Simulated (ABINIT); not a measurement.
Planning a run of ABINIT 10.8.3.22 (patched build) on CsI (Pm-3m). The input:

```
acell 3*1.0 Angstrom
rprim 
  4.566700000000 0.000000000000 0.000000000000
  0.000000000000 4.566700000000 0.000000000000
  0.000000000000 0.000000000000 4.566700000000
ntypat 2
znucl 55 53
natom 2
typat 1 2
xred 
  0.000000000000 0.000000000000 0.000000000000
  0.500000000000 0.500000000000 0.500000000000
pp_dirpath "pseudos"
pseudos "Cs.upf, I.upf"
ecut 31
ngkpt 2 2 2
nshiftk 1
shiftk 0 0 0
kptopt 1
chksymbreak 0
istwfk *1
occopt 1
irdwfk 1
optdriver 4
nband 79
gwcalctyp 0
ecutsigx 31
symsigma 1
nkptgw 2
kptgw 
  0.5000000000 0.5000000000 0.0000000000
  0.0000000000 0.0000000000 0.0000000000
bdgw 
  6 10
  6 11
ecuteps 4.5
irdscr 1
ppmodel 1
ppmfrq 10 eV
indata_prefix "in"
outdata_prefix "out"
tmpdata_prefix "tmp"
```

```sh
abinit run.abi > log
```

How long will it take on 1 MPI rank of Arm Neoverse N1, shared host, and how much memory?

It took 29 s; on shared hardware allow 14 s to 57 s. Peak host memory was 0.26 GiB.

[Paths, hosts, dates, memory and timing lines, banners, echoed tables and standing remarks are left out of the program output.]

[Logs are printed without paths, hosts, clocks, repeated set-up lines and the standing remarks that a program may print on its own settings, such as how far it seeks lower states.]

[Runs of the session that timed out or met a known fault of the program may be left out.]

[Hosts, paths, dates, database ids (printed as entryN), source tags and the programs' standing remarks are cut or masked in the printed files.]

[G0W0 gaps are taken among the corrected bands and points alone; a level outside them can change the order at an edge.]

[Where the unnamed code stands beside ABINIT at settings called matched, ABINIT's density can come from a denser mesh and the files from another edition; pairs whose starting gaps differed by over 0.03 eV were left out, so agreement reads better than it is.]
